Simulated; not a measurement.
# SiC (F-43m): Sc_Si, q = 0

How does the lattice of SiC (F-43m) respond to Sc_Si at charge 0, and which states lie at the filling edge? The model is a cell of 54 host atoms with 1 Si taken out and 1 Sc put in.

Program: an electronic-structure code. Level of theory: plane-wave PAW DFT, r2SCAN; relaxation and single points of a defect supercell. Results are calculated unless marked as measured.

### Step 1. Set-up

The cell holds 54 atoms: 26 Si, 27 C and 1 Sc. Cell: a = 9.242 Å, b = 9.242 Å, c = 9.242 Å, α = 60.0°, β = 60.0°, γ = 60.0°. It derives from SiC (space group F-43m). Nearest the centre at fractional (0.333, 0.667, 0.667): Sc35 at 0.00 Å, C30 at 1.89 Å, C34 at 1.89 Å, C36 at 1.89 Å, C18 at 1.89 Å, Si25 at 3.08 Å, Si23 at 3.08 Å, Si13 at 3.08 Å.

The host's dielectric constants go in as inputs: 7.06 for the electrons alone, 10.43 with the ions, computed on the host (DFPT, PBEsol, on the r2SCAN cell), and a cell off the functional's own equilibrium shifts the ionic part.

The cell's shortest repeat is 9.2 Å.

Spin is on, and the cell's moment is fixed at 1 μB.

### Step 2. Geometry, r2SCAN

Random displacements of about 0.05 Å break the site symmetry at the start, so that the relaxation can reach a distorted minimum if there is one. Forces are taken on a 2×2×2 shifted mesh. The electron count is odd, so at least one spin is unpaired; this run locks the moment at 1 μB.

The input, q0_M1.relax/input.yaml:

```yaml
crystal:
  lattice:
    - [0.0, 6.53488873, 6.53488873]
    - [6.53488873, 0.0, 6.53488873]
    - [6.53488873, 6.53488873, 0.0]
  atoms:
    - { symbol: Si, position: [0.0, 0.0, 0.0] }
    - { symbol: C, position: [0.08333333, 0.08333333, 0.08333333] }
    - { symbol: Si, position: [0.0, 0.0, 0.33333333] }
    - { symbol: C, position: [0.08333333, 0.08333333, 0.41666667] }
    - { symbol: Si, position: [0.0, 0.0, 0.66666667] }
    - { symbol: C, position: [0.08333333, 0.08333333, 0.75] }
    - { symbol: Si, position: [0.0, 0.33333333, 0.0] }
    - { symbol: C, position: [0.08333333, 0.41666667, 0.08333333] }
    - { symbol: Si, position: [0.0, 0.33333333, 0.33333333] }
    - { symbol: C, position: [0.08333333, 0.41666667, 0.41666667] }
    - { symbol: Si, position: [0.0, 0.33333333, 0.66666667] }
    - { symbol: C, position: [0.08333333, 0.41666667, 0.75] }
    - { symbol: Si, position: [0.0, 0.66666667, 0.0] }
    - { symbol: C, position: [0.08333333, 0.75, 0.08333333] }
    - { symbol: Si, position: [0.0, 0.66666667, 0.33333333] }
    - { symbol: C, position: [0.08333333, 0.75, 0.41666667] }
    - { symbol: Si, position: [0.0, 0.66666667, 0.66666667] }
    - { symbol: C, position: [0.08333333, 0.75, 0.75] }
    - { symbol: Si, position: [0.33333333, 0.0, 0.0] }
    - { symbol: C, position: [0.41666667, 0.08333333, 0.08333333] }
    - { symbol: Si, position: [0.33333333, 0.0, 0.33333333] }
    - { symbol: C, position: [0.41666667, 0.08333333, 0.41666667] }
    - { symbol: Si, position: [0.33333333, 0.0, 0.66666667] }
    - { symbol: C, position: [0.41666667, 0.08333333, 0.75] }
    - { symbol: Si, position: [0.33333333, 0.33333333, 0.0] }
    - { symbol: C, position: [0.41666667, 0.41666667, 0.08333333] }
    - { symbol: Si, position: [0.33333333, 0.33333333, 0.33333333] }
    - { symbol: C, position: [0.41666667, 0.41666667, 0.41666667] }
    - { symbol: Si, position: [0.33333333, 0.33333333, 0.66666667] }
    - { symbol: C, position: [0.41666667, 0.41666667, 0.75] }
    - { symbol: Si, position: [0.33333333, 0.66666667, 0.0] }
    - { symbol: C, position: [0.41666667, 0.75, 0.08333333] }
    - { symbol: Si, position: [0.33333333, 0.66666667, 0.33333333] }
    - { symbol: C, position: [0.41666667, 0.75, 0.41666667] }
    - { symbol: Sc, position: [0.33333333, 0.66666667, 0.66666667] }
    - { symbol: C, position: [0.41666667, 0.75, 0.75] }
    - { symbol: Si, position: [0.66666667, 0.0, 0.0] }
    - { symbol: C, position: [0.75, 0.08333333, 0.08333333] }
    - { symbol: Si, position: [0.66666667, 0.0, 0.33333333] }
    - { symbol: C, position: [0.75, 0.08333333, 0.41666667] }
    - { symbol: Si, position: [0.66666667, 0.0, 0.66666667] }
    - { symbol: C, position: [0.75, 0.08333333, 0.75] }
    - { symbol: Si, position: [0.66666667, 0.33333333, 0.0] }
    - { symbol: C, position: [0.75, 0.41666667, 0.08333333] }
    - { symbol: Si, position: [0.66666667, 0.33333333, 0.33333333] }
    - { symbol: C, position: [0.75, 0.41666667, 0.41666667] }
    - { symbol: Si, position: [0.66666667, 0.33333333, 0.66666667] }
    - { symbol: C, position: [0.75, 0.41666667, 0.75] }
    - { symbol: Si, position: [0.66666667, 0.66666667, 0.0] }
    - { symbol: C, position: [0.75, 0.75, 0.08333333] }
    - { symbol: Si, position: [0.66666667, 0.66666667, 0.33333333] }
    - { symbol: C, position: [0.75, 0.75, 0.41666667] }
    - { symbol: Si, position: [0.66666667, 0.66666667, 0.66666667] }
    - { symbol: C, position: [0.75, 0.75, 0.75] }
  host:
    repeats: [3, 3, 3]
    atoms:
      - { symbol: Si, position: [0.0, 0.0, 0.0] }
      - { symbol: C, position: [0.25, 0.25, 0.25] }
basis:
  ecutwfc: 500
  xc_grid: 2
hamiltonian:
  xc: r2scan
  pseudopotentials: { kind: paw, paw: { folder: soft_1 } }
kpoints:
  mp_grid: { grid: [2, 2, 2], shift: [0.5, 0.5, 0.5] }
magnetization:
  spin_polarized: true
  initial_magnetization: 1
  spin_locking: { lock_magnetization: hard }
scf:
  occupations: { method: fixed }
  max_iter: 80
output:
  forces: true
  charged_corrections:
    epsilon: 7.06
    static_epsilon: 10.43
    defect_position: [0.333333, 0.666667, 0.666667]
relax:
  f_tol: 0.02
  max_steps: 80
  random_displacement: { amplitude: 0.05, seed: 1459 }
checkpoint:
  write: "../q0_M1.relax.run"
  compress: false
  write_wavefunctions: true
  write_every: 100000
```

The run is started by

```bash
> dft run input.yaml --threads 4 --pin off --max-ram 7536MiB --backend cpu --events-out ev --progress --plain --runs-dir out
```

Numbers of over 12 decimals in the logs are rounded to 6 here.

The log of the run:

```text
[... repeated set-up lines and file paths are left out, and long positions are rounded to six places ...]
Warning: This run holds its total moment fixed (magnetization.spin_locking.lock_magnetization: hard) and mixes its density by anderson or broyden (scf.mixing.algorithm, typed or taken by auto). [...]
Engine: dft, aarch64-unknown-linux-gnu
Pseudopotentials: kind: paw
Pseudopotential: Si, paw, valence charge 4, recommended cutoff 500 eV (meta_gga), soft_1/Si.paw
Pseudopotential: C, paw, valence charge 4, recommended cutoff 500 eV (meta_gga), soft_1/C.paw
Pseudopotential: Sc, paw, valence charge 11, recommended cutoff 500 eV (meta_gga), soft_1/Sc.paw
Functional definition: r2SCAN
  parameter k0 = 0.174
  parameter k1 = 0.065
  parameter a1 = 4.9479
  exchange = r2scan_x(k0 = k0, k1 = k1, a1 = a1)
  correlation = r2scan_c
Crystal: 54 atoms, lattice volume = 558.142 Å³
Basis set: ecut = 500 eV, 14163 PW (Γ), exchange–correlation on 144×144×144 points (8 copies of the dense FFT grid, shifted against one another)
Bands: 166, of which v1, the nominal top of the filled ones, is band 112 counted from 1 (111 counted from 0)
Symmetry: 1 space group operations
k-points: 4 of 8 (time reversal used)
Non-local potential: Si, projectors of the file, l = 0: 2, l = 1: 2, l = 2: 1
Non-local potential: C, projectors of the file, l = 0: 2, l = 1: 2, l = 2: 1
Non-local potential: Sc, projectors of the file, l = 0: 3, l = 1: 2, l = 2: 3, l = 3: 1
PAW form: soft (Blöchl's): semilocal exchange-correlation on the pseudo side does not see the compensation charge
PAW frozen core: Si, regenerated for the run's functional (the file was generated under x = pbe(κ = 0.804, μ = 0.219515), c = pbe(β = 0.066725))
PAW frozen core: C, regenerated for the run's functional (the file was generated under x = pbe(κ = 0.804, μ = 0.219515), c = pbe(β = 0.066725))
PAW frozen core: Sc, regenerated for the run's functional (the file was generated under x = pbe(κ = 0.804, μ = 0.219515), c = pbe(β = 0.066725))
PAW one-centre angular grid: Si, 302 points (default); XC on 160 Gauss nodes
PAW one-centre angular grid: C, 302 points (default); XC on 219 of its mesh's 2255 points in the sphere
PAW one-centre angular grid: Sc, 590 points (default); XC on 224 Gauss nodes
Initial density: superposition of atomic densities (chi_scale 0.1, normalization cell, long waves kept (reshape's long-wave potential 0.16 eV rms))
Starting moments: Σ|m| = 1 μB on 54 of 54 sites
Initial wavefunctions: pseudopotential atomic-orbital guess
Functional: x = r2scan, c = r2scan; τ floored in thin density (d = 2e-4 eV/Å³)
SCF iter   1: F=—  HF=-25603.624078 eV  |F-HF|=—  |Δ(HF+E_count)|=         —  Δρ=7.41e-2 (↑7.41e-2 ↓7.28e-2)  dr2=1.71e2  dr2_τ=3.86e0  dr2_m=1.92e-2  M=1.000 μB ∫|m|=1.003 μB  β_m=1.20  ethr=3.10e-3  ⟨swp⟩=4.0  Hψ=4614  notcnv=0  defer=410
preconditioner: auto → Resta (q_TF=auto, 2.341 Å⁻¹)  ε∞=4.0  [insulator: Δε(μ)=0.156 eV  Ē_g=13.265 eV  n_scr=112 (ndim 8)  ℏωp=23.0 eV  f_vac=0.000  ε∞_Penn≈4.0]
spin=Collinear: Resta preconditioning applied to the charge; magnetization (m = ρ↑ − ρ↓) channel mixes plain (no charge-response kernel on spin).
SCF iter   2: F=—  HF=-25570.604190 eV  |F-HF|=—  |Δ(HF+E_count)|=    3.30e1  Δρ=4.34e-2 (↑4.34e-2 ↓4.31e-2)  dr2=5.74e1  dr2_τ=1.94e-1  dr2_m=1.41e-3  M=1.000 μB ∫|m|=1.131 μB  β_m=1.20  ethr=3.10e-3  ⟨swp⟩=3.0  Hψ=2374  notcnv=0  defer=406  κ⁻¹=1.0e0(r=1)
SCF iter   3: F=—  HF=-25559.512704 eV  |F-HF|=—  |Δ(HF+E_count)|=    1.11e1  Δρ=1.81e-2 (↑1.59e-2 ↓1.81e-2)  dr2=4.76e0  dr2_τ=3.41e-2  dr2_m=8.18e-2  M=1.000 μB ∫|m|=1.313 μB  β_m=1.20  ethr=3.10e-3  ⟨swp⟩=3.4  Hψ=3121  notcnv=0  defer=405  κ⁻¹=6.2e-2(r=2)
SCF iter   4: F=—  HF=-25559.843702 eV  |F-HF|=—  |Δ(HF+E_count)|=   3.31e-1  Δρ=1.27e-2 (↑1.20e-2 ↓1.27e-2)  dr2=2.49e0  dr2_τ=1.11e-2  dr2_m=1.42e-2  M=1.000 μB ∫|m|=1.210 μB  β_m=1.20  ethr=2.13e-3  ⟨swp⟩=1.5  Hψ=1396  notcnv=0  defer=403  κ⁻¹=6.8e-3(r=3)
SCF iter   5: F=—  HF=-25560.036539 eV  |F-HF|=—  |Δ(HF+E_count)|=   1.93e-1  Δρ=5.43e-3 (↑5.43e-3 ↓5.16e-3)  dr2=3.93e-1  dr2_τ=6.20e-3  dr2_m=1.50e-2  M=1.000 μB ∫|m|=1.188 μB  β_m=1.20  ethr=1.12e-3  ⟨swp⟩=3.0  Hψ=1855  notcnv=0  defer=418  κ⁻¹=2.7e-3(r=4)
SCF iter   6: F=—  HF=-25560.148909 eV  |F-HF|=—  |Δ(HF+E_count)|=   1.12e-1  Δρ=4.99e-3 (↑2.73e-3 ↓4.99e-3)  dr2=3.67e-1  dr2_τ=3.41e-3  dr2_m=2.37e-2  M=1.000 μB ∫|m|=1.163 μB  β_m=1.20  ethr=1.76e-4  ⟨swp⟩=2.4  Hψ=1852  notcnv=0  defer=419  κ⁻¹=8.0e-4(r=5)
SCF iter   7: F=—  HF=-25560.167704 eV  |F-HF|=—  |Δ(HF+E_count)|=   1.88e-2  Δρ=5.16e-3 (↑2.43e-3 ↓5.16e-3)  dr2=3.84e-1  dr2_τ=3.06e-3  dr2_m=2.43e-2  M=1.000 μB ∫|m|=1.153 μB  β_m=1.20  ethr=1.65e-4  ⟨swp⟩=2.2  Hψ=1067  notcnv=0  defer=420  κ⁻¹=1.1e-4(r=6)
SCF iter   8: F=—  HF=-25560.166275 eV  |F-HF|=—  |Δ(HF+E_count)|=   1.43e-3  Δρ=2.67e-3 (↑1.93e-3 ↓2.67e-3)  dr2=1.34e-1  dr2_τ=8.80e-4  dr2_m=3.50e-3  M=1.000 μB ∫|m|=1.143 μB  β_m=1.20  ethr=1.65e-4  ⟨swp⟩=2.9  Hψ=1852  notcnv=0  defer=420  κ⁻¹=1.0e-4(r=7)
SCF iter   9: F=—  HF=-25560.169092 eV  |F-HF|=—  |Δ(HF+E_count)|=   2.82e-3  Δρ=3.98e-3 (↑1.12e-3 ↓3.98e-3)  dr2=1.80e-1  dr2_τ=2.55e-3  dr2_m=2.20e-2  M=1.000 μB ∫|m|=1.180 μB  β_m=1.20  ethr=6.00e-5  ⟨swp⟩=3.4  Hψ=1947  notcnv=0  defer=420  κ⁻¹=7.1e-5(r=8)
SCF iter  10: F=—  HF=-25560.170158 eV  |F-HF|=—  |Δ(HF+E_count)|=   1.07e-3  Δρ=4.53e-4 (↑4.01e-4 ↓4.53e-4)  dr2=3.05e-3  dr2_τ=2.62e-5  dr2_m=7.32e-5  M=1.000 μB ∫|m|=1.143 μB  β_m=1.20  ethr=6.00e-5  ⟨swp⟩=3.0  Hψ=2044  notcnv=0  defer=420  κ⁻¹=2.7e-5(r=8)
SCF iter  11: F=—  HF=-25560.170380 eV  |F-HF|=—  |Δ(HF+E_count)|=   2.22e-4  Δρ=2.85e-4 (↑2.63e-4 ↓2.85e-4)  dr2=9.27e-4  dr2_τ=7.82e-6  dr2_m=1.99e-5  M=1.000 μB ∫|m|=1.143 μB  β_m=1.20  ethr=1.37e-6  ⟨swp⟩=2.1  Hψ=1732  notcnv=0  defer=420  κ⁻¹=1.1e-4(r=8)
SCF iter  12: F=—  HF=-25560.170713 eV  |F-HF|=—  |Δ(HF+E_count)|=   3.33e-4  Δρ=1.92e-4 (↑1.11e-4 ↓1.92e-4)  dr2=4.75e-4  dr2_τ=6.00e-6  dr2_m=3.06e-5  M=1.000 μB ∫|m|=1.141 μB  β_m=1.20  ethr=4.16e-7  ⟨swp⟩=2.0  Hψ=1825  notcnv=0  defer=420  κ⁻¹=3.6e-5(r=8)
SCF iter  13: F=—  HF=-25560.170771 eV  |F-HF|=—  |Δ(HF+E_count)|=   5.85e-5  Δρ=8.37e-5 (↑5.08e-5 ↓8.37e-5)  dr2=9.62e-5  dr2_τ=8.85e-7  dr2_m=6.38e-6  M=1.000 μB ∫|m|=1.141 μB  β_m=1.20  ethr=2.13e-7  ⟨swp⟩=2.8  Hψ=1694  notcnv=0  defer=420  κ⁻¹=2.5e-5(r=8)
SCF iter  14: F=—  HF=-25560.170786 eV  |F-HF|=—  |Δ(HF+E_count)|=   1.52e-5  Δρ=2.08e-5 (↑1.82e-5 ↓2.08e-5)  dr2=5.02e-6  dr2_τ=1.12e-7  dr2_m=5.82e-7  M=1.000 μB ∫|m|=1.142 μB  β_m=1.20  ethr=4.48e-9  ⟨swp⟩=3.0  Hψ=4540  notcnv=0  κ⁻¹=8.9e-6(r=8)
[...]
SCF iter   1: F=—  HF=-25564.400442 eV  |F-HF|=—  |Δ(HF+E_count)|=         —  Δρ=1.37e-4 (↑1.37e-4 ↓1.36e-4)  dr2=2.99e-4  dr2_τ=1.89e-4  dr2_m=2.04e-5  M=1.000 μB ∫|m|=1.162 μB  β_m=1.20  ethr=1.20e-6  ⟨swp⟩=5.0  Hψ=2758  notcnv=0  defer=420
SCF iter   2: F=—  HF=-25564.400796 eV  |F-HF|=—  |Δ(HF+E_count)|=   3.54e-4  Δρ=8.96e-5 (↑8.85e-5 ↓8.96e-5)  dr2=1.39e-4  dr2_τ=8.39e-7  dr2_m=1.93e-6  M=1.000 μB ∫|m|=1.162 μB  β_m=1.20  ethr=1.34e-7  ⟨swp⟩=2.0  Hψ=2287  notcnv=0  defer=420  κ⁻¹=1.0e0(r=1)
SCF iter   3: F=—  HF=-25564.400781 eV  |F-HF|=—  |Δ(HF+E_count)|=   1.44e-5  Δρ=5.52e-5 (↑5.32e-5 ↓5.52e-5)  dr2=5.19e-5  dr2_τ=2.72e-7  dr2_m=1.40e-7  M=1.000 μB ∫|m|=1.162 μB  β_m=1.20  ethr=6.23e-8  ⟨swp⟩=2.2  Hψ=1638  notcnv=0  defer=390  κ⁻¹=1.0e-1(r=2)
SCF iter   4: F=—  HF=-25564.400547 eV  |F-HF|=—  |Δ(HF+E_count)|=   2.34e-4  Δρ=2.16e-5 (↑2.16e-5 ↓1.91e-5)  dr2=6.08e-6  dr2_τ=9.85e-8  dr2_m=1.82e-7  M=1.000 μB ∫|m|=1.162 μB  β_m=1.20  ethr=2.33e-8  ⟨swp⟩=2.0  Hψ=1822  notcnv=0  defer=390  κ⁻¹=1.9e-2(r=3)
SCF iter   5: F=—  HF=-25564.400549 eV  |F-HF|=—  |Δ(HF+E_count)|=   1.47e-6  Δρ=1.11e-5 (↑9.94e-6 ↓1.11e-5)  dr2=1.77e-6  dr2_τ=1.58e-8  dr2_m=3.58e-8  M=1.000 μB ∫|m|=1.162 μB  β_m=1.20  ethr=2.73e-9  ⟨swp⟩=2.0  Hψ=1828  notcnv=0  defer=390  κ⁻¹=1.8e-3(r=4)
SCF iter   6: F=—  HF=-25564.400549 eV  |F-HF|=—  |Δ(HF+E_count)|=   2.68e-7  Δρ=5.26e-6 (↑4.95e-6 ↓5.26e-6)  dr2=3.43e-7  dr2_τ=3.49e-9  dr2_m=7.30e-9  M=1.000 μB ∫|m|=1.162 μB  β_m=1.20  ethr=7.93e-10  ⟨swp⟩=2.0  Hψ=1822  notcnv=0  defer=390  κ⁻¹=8.8e-4(r=5)
SCF iter   7: F=—  HF=-25564.400549 eV  |F-HF|=—  |Δ(HF+E_count)|=   1.34e-7  Δρ=2.72e-6 (↑2.30e-6 ↓2.72e-6)  dr2=1.03e-7  dr2_τ=1.19e-9  dr2_m=4.94e-9  M=1.000 μB ∫|m|=1.162 μB  β_m=1.20  ethr=4.48e-11  ⟨swp⟩=4.0  Hψ=3695  notcnv=0  κ⁻¹=1.2e-4(r=6)
SCF iter   8: F=—  HF=-25564.400549 eV  |F-HF|=—  |Δ(HF+E_count)|=   2.88e-8  Δρ=1.19e-6 (↑1.03e-6 ↓1.19e-6)  dr2=1.73e-8  dr2_τ=1.60e-10  dr2_m=6.21e-10  M=1.000 μB ∫|m|=1.162 μB  β_m=1.20  ethr=4.48e-11  ⟨swp⟩=4.0  Hψ=3424  notcnv=0  κ⁻¹=3.6e-5(r=7)
SCF iter   9: F=-25564.400549 eV  HF=-25564.400549 eV  |F-HF|=6.84e-10  |Δ(HF+E_count)|=   9.24e-9  Δρ=4.92e-7 (↑3.98e-7 ↓4.92e-7)  dr2=2.93e-9  dr2_τ=3.45e-11  dr2_m=1.29e-10  M=1.000 μB ∫|m|=1.162 μB  ethr=7.76e-12  ⟨swp⟩=3.5  Hψ=3084  notcnv=0
SCF 8 converged in 9 iterations: F = -25564.400549 eV  dr2 = 2.93e-9
relax step   8: F+E_penalty+E_count = -25564.40054905 eV  Δ(F+E_penalty+E_count) = -2.667e-4 eV  max|allowed force component| = 5.145e-3 eV/Å  Δτ_max = 0.0048 Å  (9 SCF iters, accepted)
NSCF: frozen V_eff on 4 k-points
the band table was solved once a step of the walk had ended and its energy, with any forces and stress, was formed, with the checks that follow a solve (7717 applications of the Hamiltonian). They found nothing against the state; [...]
iter 1 solved again at ethr=1.33e-12 eV; its pass at ethr=3.10e-3 eV (dr2=2.96e-9 eV) is discarded
SCF iter   1: F=—  HF=-25564.400549 eV  |F-HF|=—  |Δ(HF+E_count)|=         —  Δρ=4.92e-7 (↑3.98e-7 ↓4.92e-7)  dr2=2.94e-9  dr2_τ=3.47e-11  dr2_m=1.30e-10  M=1.000 μB ∫|m|=1.162 μB  β_m=1.20  ethr=1.33e-12  ⟨swp⟩=2.1  Hψ=4472  notcnv=0
SCF iter   2: F=-25564.400549 eV  HF=-25564.400549 eV  |F-HF|=2.62e-10  |Δ(HF+E_count)|=  9.17e-10  Δρ=3.47e-7 (↑2.97e-7 ↓3.47e-7)  dr2=1.72e-9  dr2_τ=1.16e-11  dr2_m=1.95e-11  M=1.000 μB ∫|m|=1.162 μB  ethr=1.32e-12  ⟨swp⟩=2.1  Hψ=2253  notcnv=0
SCF 9 converged in 2 iterations: F = -25564.400549 eV  dr2 = 1.72e-9
NSCF: frozen V_eff on 4 k-points
the band table was solved once a step of the walk had ended and its energy, with any forces and stress, was formed, with the checks that follow a solve (4936 applications of the Hamiltonian). They found nothing against the state; [...]
SCF converged after 2 iterations
Stability not checked: this state was not tested for a lower state beside it, because the mixer in use, unlike msr1, does not test its closes by its own steps (another_mixer; see scf.mixing.algorithm and scf.lower_state_search)
Magnetization: 1.0000 μB (112.0000 up, 111.0000 down)
Absolute magnetization: 1.1639 μB (∫|ρ↑−ρ↓|, with the PAW one-centre terms)
Spin contamination: 0.0065 ħ² per cell (⟨S²⟩ above its minimum at these occupations)
Per-site moments (μB) at R_I (Å): [(-4.813494714063617e-5, 0.777196), (0.000782775, 0.777373), (-3.6800345402333274e-5, 0.777166), [... 51 left out ...]
Free energy (F): -25564.400549 eV
Harris-Foulkes:  -25564.400549 eV  (|F-HF|=2.62e-10)
Internal energy: -25564.400549 eV  (E = F + TS)
E sigma→0 (E₀):  -25564.400549 eV
Fermi energy:    9.686537 (↑ 9.591200, ↓ 9.686537) eV
--- Per-component energies (eV) ---
  E_band       = 548.148003
  E_kinetic    = 3794.626994
  E_local      = -3541.007754  (includes V_loc(G=0)·N_el)
  E_nonlocal   = 1311.793268
  E_hartree    = 1256.610449
  E_xc         = -2772.819529
  E_vxc        = -3251.352994  (∫ρ·V_xc dr)
  E_paw        = -17220.163224  (= ΣΔE_a)
  E_vpaw       = -432.802075  (= ΣTr[D̂ρ^β])
  E_aug_tail   = 0.000396  (compensation charges beyond the density's cutoff)
  E_vtau       = 153.669392  (kinetic-family band-sum trace: ∫τ·v_τ [+ j·A + Jᵃ·Aᵃ] dr)
  E_ewald      = -8390.546504
  E_core_change = -2.894647  (= ΣΔE_core)
  E_smearing   = -0.000000  (= −TS)
  E_closure    = 0.000000  (closes the sum)
  Σ components = -25564.400549   (vs F -25564.400549, Δ=0.00e0)
--- Forces (eV/Å), atoms counted from 1 ---
  atom   1  Si     0.00014168     0.00021873    -0.00171771
  atom   2  C     -0.00071764     0.00037727     0.00048293
  [... 2 atoms left out ...]
  atom   5  Si     0.00001130    -0.00127934    -0.00188844
  [... 7 atoms left out ...]
  atom  13  Si     0.00400459    -0.00319722    -0.00248652
  [... 4 atoms left out ...]
  atom  18  C     -0.00331308     0.00114840     0.00506160
  [... 4 atoms left out ...]
  atom  23  Si     0.00031073    -0.00084784     0.00014758
  [... 6 atoms left out ...]
  atom  30  C     -0.00171005     0.00158451     0.00384929
  atom  31  Si     0.00295594    -0.00064790     0.00112272
  [... 2 atoms left out ...]
  atom  34  C     -0.00012455     0.00096628    -0.00194584
  atom  35  Sc     0.00398140    -0.00442685    -0.00349726
  atom  36  C     -0.00046219     0.00265198     0.00144167
  [... 16 atoms left out ...]
  atom  53  Si     0.00074144    -0.00237636     0.00087029
  [... 1 atom left out ...]
  max |Σ_I F_I| component: 4.60e-3 eV/Å
--- Band table (eV; the first three rows and the last of 8) ---
  k-point 0 ↑: bands = ["-39.8710", "-17.8281", "-17.6785", "-17.6760", [... 158 left out ...] "18.0595", "18.1848", "18.1932", "18.4670"]
  k-point 1 ↑: bands = ["-39.8710", "-17.8282", "-17.6785", "-17.6760", [... 158 left out ...] "18.1181", "18.1410", "18.1893", "18.2340"]
  [... further k-points left out ...]
--- Relaxed structure (8 steps of the walk, 7 accepted, 0 SCFs on fresh bases) ---
  F+E_penalty+E_count = -25564.40054905 eV   max|allowed force component| = 5.145e-3 eV/Å
  atoms:
    - { symbol: Si, position: [0.001303, -0.000251, -0.001037] }
    - { symbol: C, position: [0.084538, 0.083163, 0.082570] }
    [... 2 atoms left out ...]
    - { symbol: Si, position: [0.001444, -0.000979, 0.666155] }
    [... 7 atoms left out ...]
    - { symbol: Si, position: [-0.001081, 0.668291, -0.000743] }
    [... 4 atoms left out ...]
    - { symbol: C, position: [0.062906, 0.757309, 0.756352] }
    [... 4 atoms left out ...]
    - { symbol: Si, position: [0.334606, -0.000667, 0.666046] }
    [... 6 atoms left out ...]
    - { symbol: C, position: [0.432863, 0.371101, 0.764342] }
    - { symbol: Si, position: [0.334827, 0.668415, -0.000617] }
    [... 2 atoms left out ...]
    - { symbol: C, position: [0.424927, 0.757373, 0.394253] }
    - { symbol: Sc, position: [0.339214, 0.653166, 0.670491] }
    - { symbol: C, position: [0.425028, 0.757814, 0.756463] }
    [... 16 atoms left out ...]
    - { symbol: Si, position: [0.667965, 0.668417, 0.666265] }
    [... 1 atom left out ...]
```

Elapsed: 7.6 min, on 4 threads of Arm Neoverse V2, shared host; peak memory 3.4 GiB; 29 min of CPU time.

[end of part 1 of 2]

[Logs are printed without paths, hosts, clocks, repeated set-up lines and the standing remarks that a program may print on its own settings, such as how far it seeks lower states.]

[Hosts, paths, dates, database ids (printed as entryN), source tags and the programs' standing remarks are cut or masked in the printed files.]

[A defect's name tells the site on which it was built; relaxed atoms can leave that site.]

[For some hosts the program warned that the k-mesh of the response run may be too coarse for force constants and the static dielectric constant; such warnings are not shown here.]
